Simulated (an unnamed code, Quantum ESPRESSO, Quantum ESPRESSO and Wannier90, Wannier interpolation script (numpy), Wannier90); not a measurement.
# FeNi3: anomalous Hall and Nernst conductivities from Wannier functions

Aim: the intrinsic anomalous Hall and Nernst conductivities of FeNi3, and how far they are converged.

Method: PBE, plane waves, spinors with spin–orbit coupling; Wannier interpolation, in Quantum ESPRESSO and Wannier90.

## (1) The structure

It takes space group Pm-3m (No. 221, cubic). The conventional cell has a = 3.545 Å, b = 3.545 Å, c = 3.545 Å, α = 90.00°, β = 90.00°, γ = 90.00°. Fe has 12 Ni at 2.51 Å nearest. Nearest to Ni lie 4 Fe at 2.51 Å and 8 Ni at 2.51 Å. Farther neighbours are not listed.

The cell is taken from the Crystallography Open Database. 

## (2) The state with spin–orbit coupling

Anomalous and spin Hall currents need spin–orbit coupling here, so the states are spinors from the start. The run fixes the density and the energy scale for the windows of the Wannier step. With the coupling on, the direction of the moments lowers the symmetry and decides which components may be finite.

Starting order: parallel moments, majority spin along (0.58, 0.58, 0.58).

The input, scf.in:

```
&control
  calculation = 'scf', prefix = 'w', outdir = './tmp', pseudo_dir = './pseudo'
/
&system
  ibrav = 0, nat = 4, ntyp = 2
  ecutwfc = 83
  occupations = 'smearing', smearing = 'fd', degauss = 0.003675
  nbnd = 107
  noncolin = .true., lspinorb = .true.
  starting_magnetization(1) = 0.262, angle1(1) = 54.7356, angle2(1) = 45.0000
  starting_magnetization(2) = 0.067, angle1(2) = 54.7356, angle2(2) = 45.0000
/
&electrons
  conv_thr = 1e-09, mixing_beta = 0.4, mixing_mode = 'plain', electron_maxstep = 100
/
CELL_PARAMETERS angstrom
 3.54500000 0.00000000 0.00000000
 0.00000000 3.54500000 0.00000000
 0.00000000 0.00000000 3.54500000
ATOMIC_SPECIES
 Fe 1.0 Fe.upf
 Ni 1.0 Ni.upf
ATOMIC_POSITIONS crystal
 Fe 0.00000000 0.00000000 0.00000000
 Ni 0.00000000 0.50000000 0.50000000
 Ni 0.50000000 0.00000000 0.50000000
 Ni 0.50000000 0.50000000 0.00000000
K_POINTS automatic
 6 6 6 0 0 0
```

Run with:

```
$ OMP_NUM_THREADS=1 mpirun -n 8 pw.x -nk 8 -in scf.in > scf.out
```

What it wrote:

```text
[excerpt: banner, timings and solver notes left out]
Program PWSCF v.7.5 starts
     bravais-lattice index     =            0
     lattice parameter (alat)  =       6.6991  a.u.
     unit-cell volume          =     300.6390 (a.u.)^3
     number of atoms/cell      =            4
     number of atomic types    =            2
     number of electrons       =        70.00
     number of Kohn-Sham states=          107
     kinetic-energy cutoff     =      83.0000  Ry
     charge density cutoff     =     332.0000  Ry
     scf convergence threshold =      1.0E-09
     mixing beta               =       0.4000
     number of iterations used =            8  plain     mixing
     Exchange-correlation= PBE
                           (   1   4   3   4   0   0   0)
     Noncollinear calculation with spin-orbit
     celldm(1)=   6.699079  celldm(2)=   0.000000  celldm(3)=   0.000000
     celldm(4)=   0.000000  celldm(5)=   0.000000  celldm(6)=   0.000000
     crystal axes: (cart. coord. in units of alat)
               a(1) = (   1.000000   0.000000   0.000000 )
               a(2) = (   0.000000   1.000000   0.000000 )
               a(3) = (   0.000000   0.000000   1.000000 )
     reciprocal axes: (cart. coord. in units 2 pi/alat)
               b(1) = (  1.000000  0.000000  0.000000 )
               b(2) = (  0.000000  1.000000  0.000000 )
               b(3) = (  0.000000  0.000000  1.000000 )
     PseudoPot. # 1 for Fe read from file:
     ./pseudo/Fe.upf
     Pseudo is Norm-conserving + core correction, Zval = 16.0
     Generated using ONCVPSP code by D. R. Hamann
     PseudoPot. # 2 for Ni read from file:
     ./pseudo/Ni.upf
     Pseudo is Norm-conserving + core correction, Zval = 18.0
     Generated using ONCVPSP code by D. R. Hamann
     atomic species   valence    mass     pseudopotential
     Fe               16.00     1.00000     Fe( 1.00)
     Ni               18.00     1.00000     Ni( 1.00)
     12 Sym. Ops., with inversion, found
   Cartesian axes
     site n.     atom                  positions (alat units)
         1        Fe     tau(   1) = (   0.0000000   0.0000000   0.0000000  )
         2        Ni     tau(   2) = (   0.0000000   0.5000000   0.5000000  )
         3        Ni     tau(   3) = (   0.5000000   0.0000000   0.5000000  )
         4        Ni     tau(   4) = (   0.5000000   0.5000000   0.0000000  )
     number of k points=    32  Fermi-Dirac smearing, width (Ry)=  0.0037
                       cart. coord. in units 2pi/alat
[... cut ...]
    19.4520  19.4675  19.9442  19.9450  20.0617  20.8957  20.9037  21.0826
    25.0631  25.0635  25.3367  25.7294  25.7307  25.9757  28.7679  29.2558
    35.6063  35.6081  35.7650  35.7698  35.9840  36.2081  38.0355  38.0417
    38.5745  38.5755  38.9129  38.9147  40.1772  40.1782  40.2236  40.2254
    40.5340  40.6675  40.7275
          k =-0.3333-0.5000 0.3333 (  3834 PWs)   bands (ev):
   -85.1471 -85.1446 -85.1422 -84.3500 -84.3475 -84.3450 -70.5869 -67.3527
   -46.8209 -46.8100 -46.8022 -46.5645 -46.5339 -46.5265 -44.8561 -44.8425
   -44.8056 -44.4853 -44.4606 -44.4518 -44.2482 -44.1785 -44.1672 -43.9888
   -43.9733 -43.9420 -37.3751 -36.9064 -36.2227 -33.6940 -33.2234 -32.8408
    13.2265  13.3243  13.6173  13.8232  13.9061  13.9923  14.6219  14.6303
    14.9426  15.2449  15.5574  15.7945  15.8327  15.9778  15.9861  16.1756
    16.1906  16.2417  16.2607  16.3026  16.3696  16.4827  16.6014  16.6532
    16.8191  16.8910  17.0470  17.1051  17.1678  17.3040  17.3171  17.5750
    17.5791  17.5953  17.6443  17.6977  18.0043  18.0274  18.6502  19.1676
    19.1876  19.3539  19.3688  19.8135  20.2006  20.2754  21.0087  21.1539
    24.0858  24.2736  24.9001  25.0759  26.5736  26.7677  27.0865  27.4258
    36.4905  36.6191  36.6643  36.6894  37.5952  37.6183  38.1124  38.5724
    39.1807  39.2899  39.2992  39.3034  40.1906  40.2721  40.4012  40.7648
    41.9267  42.1281  42.1478
     the Fermi energy is    18.6023 ev
!    total energy              =   -1257.27693113 Ry
     estimated scf accuracy    <          2.2E-10 Ry
     smearing contrib. (-TS)   =      -0.00169725 Ry
     internal energy E=F+TS    =   -1257.27523388 Ry
     The total energy is F=E-TS. E is the sum of the following terms:
     one-electron contribution =    -598.34966411 Ry
     hartree contribution      =     344.59620289 Ry
     xc contribution           =    -164.11977803 Ry
     ewald contribution        =    -839.40199463 Ry
     total magnetization       =     2.85     2.85     2.85 Bohr mag/cell
     absolute magnetization    =     5.49 Bohr mag/cell
     convergence has been achieved in  13 iterations
     XML data file, charge density, pseudopotentials, collected wavefunctions
     Called by init_run:
     Called by electrons:
     Called by c_bands:
     Called by *egterg:
     Called by h_psi:
                                        0.00s GPU  (     165 calls)
     General routines
     Parallel routines
=------------------------------------------------------------------------------=
   JOB DONE.
=------------------------------------------------------------------------------=
=------------------------------------------------------------------------------=
   JOB DONE.
=------------------------------------------------------------------------------=
```

Run time: 2.6 min. Hardware: 8 MPI ranks of Arm Neoverse N1, shared host; 21 min of CPU time.

This step gave:

```yaml
fermi_energy: 18.60 eV
magnetization: 2.85, 2.85, 2.85 μB
absolute_magnetization: 5.49 μB
```

Spin moment in the sphere by atom:

```tsv
atom	x (μB)	y (μB)	z (μB)	size
Fe1	1.72	1.72	1.72	2.99
Ni2	0.41	0.41	0.41	0.71
Ni3	0.41	0.41	0.41	0.71
Ni4	0.41	0.41	0.41	0.71
```

The run ends ferromagnetic, in the typed pattern.

## (3) Reference path

A path that lies mostly off the mesh serves as the test of the interpolation.

The input, bands.in:

```
&control
  calculation = 'bands', prefix = 'w', outdir = './tmp', pseudo_dir = './pseudo', verbosity = 'low'
/
&system
  ibrav = 0, nat = 4, ntyp = 2
  ecutwfc = 83
  occupations = 'smearing', smearing = 'fd', degauss = 0.003675
  nbnd = 107
  noncolin = .true., lspinorb = .true.
  starting_magnetization(1) = 0.262, angle1(1) = 54.7356, angle2(1) = 45.0000
  starting_magnetization(2) = 0.067, angle1(2) = 54.7356, angle2(2) = 45.0000
/
&electrons
  conv_thr = 1e-09, mixing_beta = 0.4, mixing_mode = 'plain', electron_maxstep = 100, diago_full_acc = .true.
/
CELL_PARAMETERS angstrom
 3.54500000 0.00000000 0.00000000
 0.00000000 3.54500000 0.00000000
 0.00000000 0.00000000 3.54500000
ATOMIC_SPECIES
 Fe 1.0 Fe.upf
 Ni 1.0 Ni.upf
ATOMIC_POSITIONS crystal
 Fe 0.00000000 0.00000000 0.00000000
 Ni 0.00000000 0.50000000 0.50000000
 Ni 0.50000000 0.00000000 0.50000000
 Ni 0.50000000 0.50000000 0.00000000
K_POINTS crystal_b
6
 0.00000000 0.00000000 0.00000000 10
 0.00000000 0.50000000 0.00000000 10
 0.50000000 0.50000000 0.00000000 10
 0.00000000 0.00000000 0.00000000 10
 0.50000000 0.50000000 0.50000000 10
 0.00000000 0.50000000 0.00000000 10
```

Run with:

```
$ OMP_NUM_THREADS=1 mpirun -n 8 pw.x -nk 8 -in bands.in > bands.out
```

What it wrote:

```text
[excerpt: banner, timings and solver notes left out]
[banner, memory and clock lines left out]
     bravais-lattice index     =            0
     lattice parameter (alat)  =       6.6991  a.u.
     unit-cell volume          =     300.6390 (a.u.)^3
     number of atoms/cell      =            4
     number of atomic types    =            2
     number of electrons       =        70.00
     number of Kohn-Sham states=          107
     kinetic-energy cutoff     =      83.0000  Ry
     charge density cutoff     =     332.0000  Ry
     Exchange-correlation= PBE
[...]
16.7843  16.8655  16.9669  17.0108  17.0703  17.1700  17.4010  17.4977
    17.6436  17.7091  17.7684  17.7831  17.8915  18.2296  18.5231  18.5621
    18.9162  19.2169  19.3080  19.9225  25.9599  25.9939  26.0221  26.0606
    26.3187  26.3768  26.4778  26.5358  28.1323  28.2106  28.4963  28.9180
    29.0152  29.0789  29.7130  30.3266  37.1804  37.2414  37.2477  37.3413
    37.3949  37.4569  37.6242  37.7190  37.8806  37.8872  38.0581  38.3084
    38.5727  38.6030  38.8752
     XML data file, pseudopotentials, collected wavefunctions
                                        0.00s GPU  (     282 calls)
                                        0.00s GPU  (     282 calls)
```

Run time: 2.6 min. Hardware: 8 MPI ranks.

## (4) States on the Wannier mesh

This interface needs every point of a uniform mesh, without symmetry, and many empty states for the outer window.

The input, nscf.in:

```
&control
  calculation = 'nscf', prefix = 'w', outdir = './tmp', pseudo_dir = './pseudo', verbosity = 'low'
/
&system
  ibrav = 0, nat = 4, ntyp = 2
  ecutwfc = 83
  occupations = 'smearing', smearing = 'fd', degauss = 0.003675
  nbnd = 178
  noncolin = .true., lspinorb = .true.
  starting_magnetization(1) = 0.262, angle1(1) = 54.7356, angle2(1) = 45.0000
  starting_magnetization(2) = 0.067, angle1(2) = 54.7356, angle2(2) = 45.0000
  nosym = .true., noinv = .true.
/
&electrons
  conv_thr = 1e-09, mixing_beta = 0.4, mixing_mode = 'plain', electron_maxstep = 100, diago_full_acc = .true.
/
CELL_PARAMETERS angstrom
 3.54500000 0.00000000 0.00000000
 0.00000000 3.54500000 0.00000000
 0.00000000 0.00000000 3.54500000
ATOMIC_SPECIES
 Fe 1.0 Fe.upf
 Ni 1.0 Ni.upf
ATOMIC_POSITIONS crystal
 Fe 0.00000000 0.00000000 0.00000000
 Ni 0.00000000 0.50000000 0.50000000
 Ni 0.50000000 0.00000000 0.50000000
 Ni 0.50000000 0.50000000 0.00000000
K_POINTS crystal
64
 0.0000000000 0.0000000000 0.0000000000 0.01562500
 0.0000000000 0.0000000000 0.2500000000 0.01562500
 0.0000000000 0.0000000000 0.5000000000 0.01562500
 ... (the rest of the uniform mesh)
```

Run with:

```
$ OMP_NUM_THREADS=1 mpirun -n 8 pw.x -nk 8 -in nscf.in > nscf.out
```

What it wrote:

```text
[excerpt: banner, timings and solver notes left out]
[banner, memory and clock lines left out]
     bravais-lattice index     =            0
     lattice parameter (alat)  =       6.6991  a.u.
     unit-cell volume          =     300.6390 (a.u.)^3
     number of atoms/cell      =            4
     number of atomic types    =            2
     number of electrons       =        70.00
     number of Kohn-Sham states=          178
     kinetic-energy cutoff     =      83.0000  Ry
     charge density cutoff     =     332.0000  Ry
[...]
61.0119  61.0125  61.6058  62.0595  64.7660  64.7721  64.8416  65.0191
    65.3940  65.4259  65.6481  65.7164  66.3146  66.6547  66.7292  66.7481
    66.8843  66.9329  68.8532  68.8577  69.1100  69.1165  69.2227  69.2247
    70.1277  70.2126  70.3958  70.4873  73.0044  73.0400  73.0401  73.2142
    73.2154  73.3657
     the Fermi energy is    18.6046 ev
     (compare with:    18.6023 eV, computed in scf)
     XML data file, pseudopotentials, collected wavefunctions
                                        0.00s GPU  (     383 calls)
                                        0.00s GPU  (     383 calls)
```

Run time: 7.5 min. Hardware: 8 MPI ranks; 60 min of CPU time.

## (5) The interface to Wannier90

Overlaps between neighbouring points give spreads and the position operator; the spin matrices serve the spin current.

The input, pw2wan.in:

```
&inputpp
  outdir = './tmp', prefix = 'w', seedname = 'w'
  write_mmn = .true., write_amn = .true., write_spn = .true., spn_formatted = .true.
/
```

Run with:

```
$ OMP_NUM_THREADS=1 mpirun -n 8 pw2wannier90.x -in pw2wan.in > pw2wannier90.out
```

What it wrote:

```text
[excerpt: banner, timings and solver notes left out]
[banner, memory and clock lines left out]
     Reading nscf_save data
     ./tmp/w.save/
     IMPORTANT: XC functional enforced from input :
     Exchange-correlation= PBE
                           (   1   4   3   4   0   0   0)
     Any further DFT definition will be discarded
     Please, verify this is what you really want
     Reading collected, re-writing distributed wavefunctions
      Spin CASE ( non-collinear )
  Wannier mode is: standalone
  -----------------
  *** Reading nnkp
  -----------------
[...]
0.000000    0.000000    0.000000  1  1  1    1.000000
[... cut ...]
  *** Compute  A projections
  Number of local k points =       64
  AMN calculated
  ---------------
  *** Compute  M
  ---------------
  Number of local k points =       64
  MMN calculated
  ------------------
  *** Compute  Spin
  ------------------
  Number of local k points =       64
  SPIN calculated
  *** Orbital terms are not computed
  *** SHC terms are not computed
  ----------------
  *** Write bands
  ----------------
  *** Plot info is not printed
  *** Parity info is not printed
  ------------
  *** Stop pp
  ------------
     Internal routines:
     Internal routines:
```

The job ended after 70 s (8 MPI ranks).

## (6) Subspace and localisation

Wannier90 first disentangles the subspace, then fixes the gauge.

The input, w.win:

```
num_wann = 72
num_bands = 146
exclude_bands = 1-32
dis_win_max = 72.49
dis_froz_max = 21.6
dis_num_iter = 200
dis_conv_tol = 1e-7
dis_mix_ratio = 0.8
num_iter = 200
conv_tol = 1e-6
conv_window = 4
num_print_cycles = 50
guiding_centres = true
spinors = true
spn_formatted = true
write_u_matrices = true
begin projections
f=0.000000,0.000000,0.000000:s;p;d
f=0.000000,0.500000,0.500000:s;p;d
f=0.500000,0.000000,0.500000:s;p;d
f=0.500000,0.500000,0.000000:s;p;d
end projections
begin unit_cell_cart
ang
 3.54500000 0.00000000 0.00000000
 0.00000000 3.54500000 0.00000000
 0.00000000 0.00000000 3.54500000
end unit_cell_cart
begin atoms_frac
Fe 0.00000000 0.00000000 0.00000000
Ni 0.00000000 0.50000000 0.50000000
Ni 0.50000000 0.00000000 0.50000000
Ni 0.50000000 0.50000000 0.00000000
end atoms_frac
mp_grid = 4 4 4
begin kpoints
 0.0000000000 0.0000000000 0.0000000000
 0.0000000000 0.0000000000 0.2500000000
 0.0000000000 0.0000000000 0.5000000000
 ... (the rest of the uniform mesh)
end kpoints
```

Run with:

```
$ OMP_NUM_THREADS=1 mpirun -n 8 wannier90.x w > wannier90.out
```

What it wrote:

```text
[excerpt: banners, tables of k-points and intermediate centres left out]
                                    SYSTEM
                                    ------
                              Lattice Vectors (Ang)
                    a_1     3.545000   0.000000   0.000000
                    a_2     0.000000   3.545000   0.000000
                    a_3     0.000000   0.000000   3.545000
                   Unit Cell Volume:      44.55010  (Ang^3)
                        Reciprocal-Space Vectors (Ang^-1)
                    b_1     1.772408   0.000000   0.000000
                    b_2     0.000000   1.772408   0.000000
                    b_3     0.000000   0.000000   1.772408
 *----------------------------------------------------------------------------*
 |   Site       Fractional Coordinate          Cartesian Coordinate (Ang)     |
 +----------------------------------------------------------------------------+
 | fe   1   0.00000   0.00000   0.00000   |    0.00000   0.00000   0.00000    |
 | ni   1   0.00000   0.50000   0.50000   |    0.00000   1.77250   1.77250    |
 | ni   2   0.50000   0.00000   0.50000   |    1.77250   0.00000   1.77250    |
 | ni   3   0.50000   0.50000   0.00000   |    1.77250   1.77250   0.00000    |
 *----------------------------------------------------------------------------*
                                ------------
                                K-POINT GRID
                                ------------
             Grid size =  4 x  4 x  4      Total points =   64
 *---------------------------------- MAIN ------------------------------------*
 |  Number of Wannier Functions               :                72             |
[... cut ...]
  WF centre and spread   40  (  1.770781,  0.011997,  1.211642 )     0.73041214
  WF centre and spread   41  (  2.167909, -0.016097,  1.781261 )     0.66301268
  WF centre and spread   42  (  1.216305, -0.039234,  1.786999 )     0.73118898
  WF centre and spread   43  (  1.798027, -0.575496,  1.815934 )     0.73715740
  WF centre and spread   44  (  1.802621, -0.530318,  1.745120 )     0.71079782
  WF centre and spread   45  (  1.753620, -0.009885,  2.270856 )     0.69740633
  WF centre and spread   46  (  1.815454, -0.077999,  2.301777 )     0.71922960
  WF centre and spread   47  (  1.769426,  0.000908,  1.761419 )     0.41407135
  WF centre and spread   48  (  1.751164,  0.000290,  1.773000 )     0.42041873
  WF centre and spread   49  (  1.771935,  0.003345,  1.724332 )     0.42755756
  WF centre and spread   50  (  1.772562,  0.042547,  1.739804 )     0.43575399
  WF centre and spread   51  (  1.205471,  0.097542,  1.776004 )     0.76301795
  WF centre and spread   52  (  2.313573,  0.047667,  1.756410 )     0.72154125
  WF centre and spread   53  (  1.719309, -0.043841,  1.774471 )     0.44613608
  WF centre and spread   54  (  1.774478, -0.004610,  1.772853 )     0.42243018
  WF centre and spread   55  (  1.914862,  1.327566, -0.356209 )     0.82266143
  WF centre and spread   56  (  2.329094,  1.783455, -0.016830 )     0.73004044
  WF centre and spread   57  (  1.556801,  2.212401, -0.348524 )     0.82206158
  WF centre and spread   58  (  1.780410,  1.774003,  0.559077 )     0.72668294
  WF centre and spread   59  (  2.313306,  1.937327,  0.187385 )     0.81129807
  WF centre and spread   60  (  1.741837,  1.216245, -0.007288 )     0.73082321
  WF centre and spread   61  (  1.446762,  1.535437,  0.451045 )     0.83260403
  WF centre and spread   62  (  1.230571,  1.796200, -0.005478 )     0.72046327
  WF centre and spread   63  (  1.743829,  1.758510,  0.048193 )     0.44907475
  WF centre and spread   64  (  1.768227,  1.773046, -0.543637 )     0.71724517
  WF centre and spread   65  (  1.836993,  1.746089, -0.068001 )     0.50793383
  WF centre and spread   66  (  1.770609,  1.772651,  0.012336 )     0.42277316
  WF centre and spread   67  (  1.751541,  1.895968,  0.145685 )     0.58512956
  WF centre and spread   68  (  1.772532,  1.770921,  0.006501 )     0.42216277
  WF centre and spread   69  (  1.627133,  1.799863, -0.038837 )     0.54147219
  WF centre and spread   70  (  1.765016,  2.314503, -0.004245 )     0.72044744
  WF centre and spread   71  (  1.768175,  1.738818, -0.019918 )     0.47818926
  WF centre and spread   72  (  1.794674,  1.750905,  0.000210 )     0.42271221
  Sum of centres and spreads ( 63.818729, 63.817054, 63.812731 )    46.33879014
         Spreads (Ang^2)       Omega I      =    36.206923563
        ================       Omega D      =     0.001625203
                               Omega OD     =    10.130241373
    Final Spread (Ang^2)       Omega Total  =    46.338790139
 Writing checkpoint file w.chk... done
 *---------------------------------------------------------------------------*
 |                               PLOTTING                                    |
 *---------------------------------------------------------------------------*
 *===========================================================================*
 *===========================================================================*
 All done: wannier90 exiting
```

Numbers from this step:

| Quantity | Value |
| --- | --- |
| gauge-invariant spread | 36.21 Å² |
| diagonal spread | 0.001625 Å² |
| off-diagonal spread | 10.13 Å² |
| total spread | 46.34 Å² |

[end of part 1 of 3]

[Logs and program files are shortened in this print: banners, set-up blocks, solver, clock and traceback lines can be left out without a mark of their own.]

[Logs are printed without paths, hosts, clocks, repeated set-up lines and the standing remarks that a program may print on its own settings, such as how far it seeks lower states.]

[Hosts, paths, dates, database ids (printed as entryN), source tags and the programs' standing remarks are cut or masked in the printed files.]

[Where a cell is said to come from a database of computed structures, the database is the Materials Project.]

[Lattice constants of own cells that a recipe calls measured were typed without a cited source.]
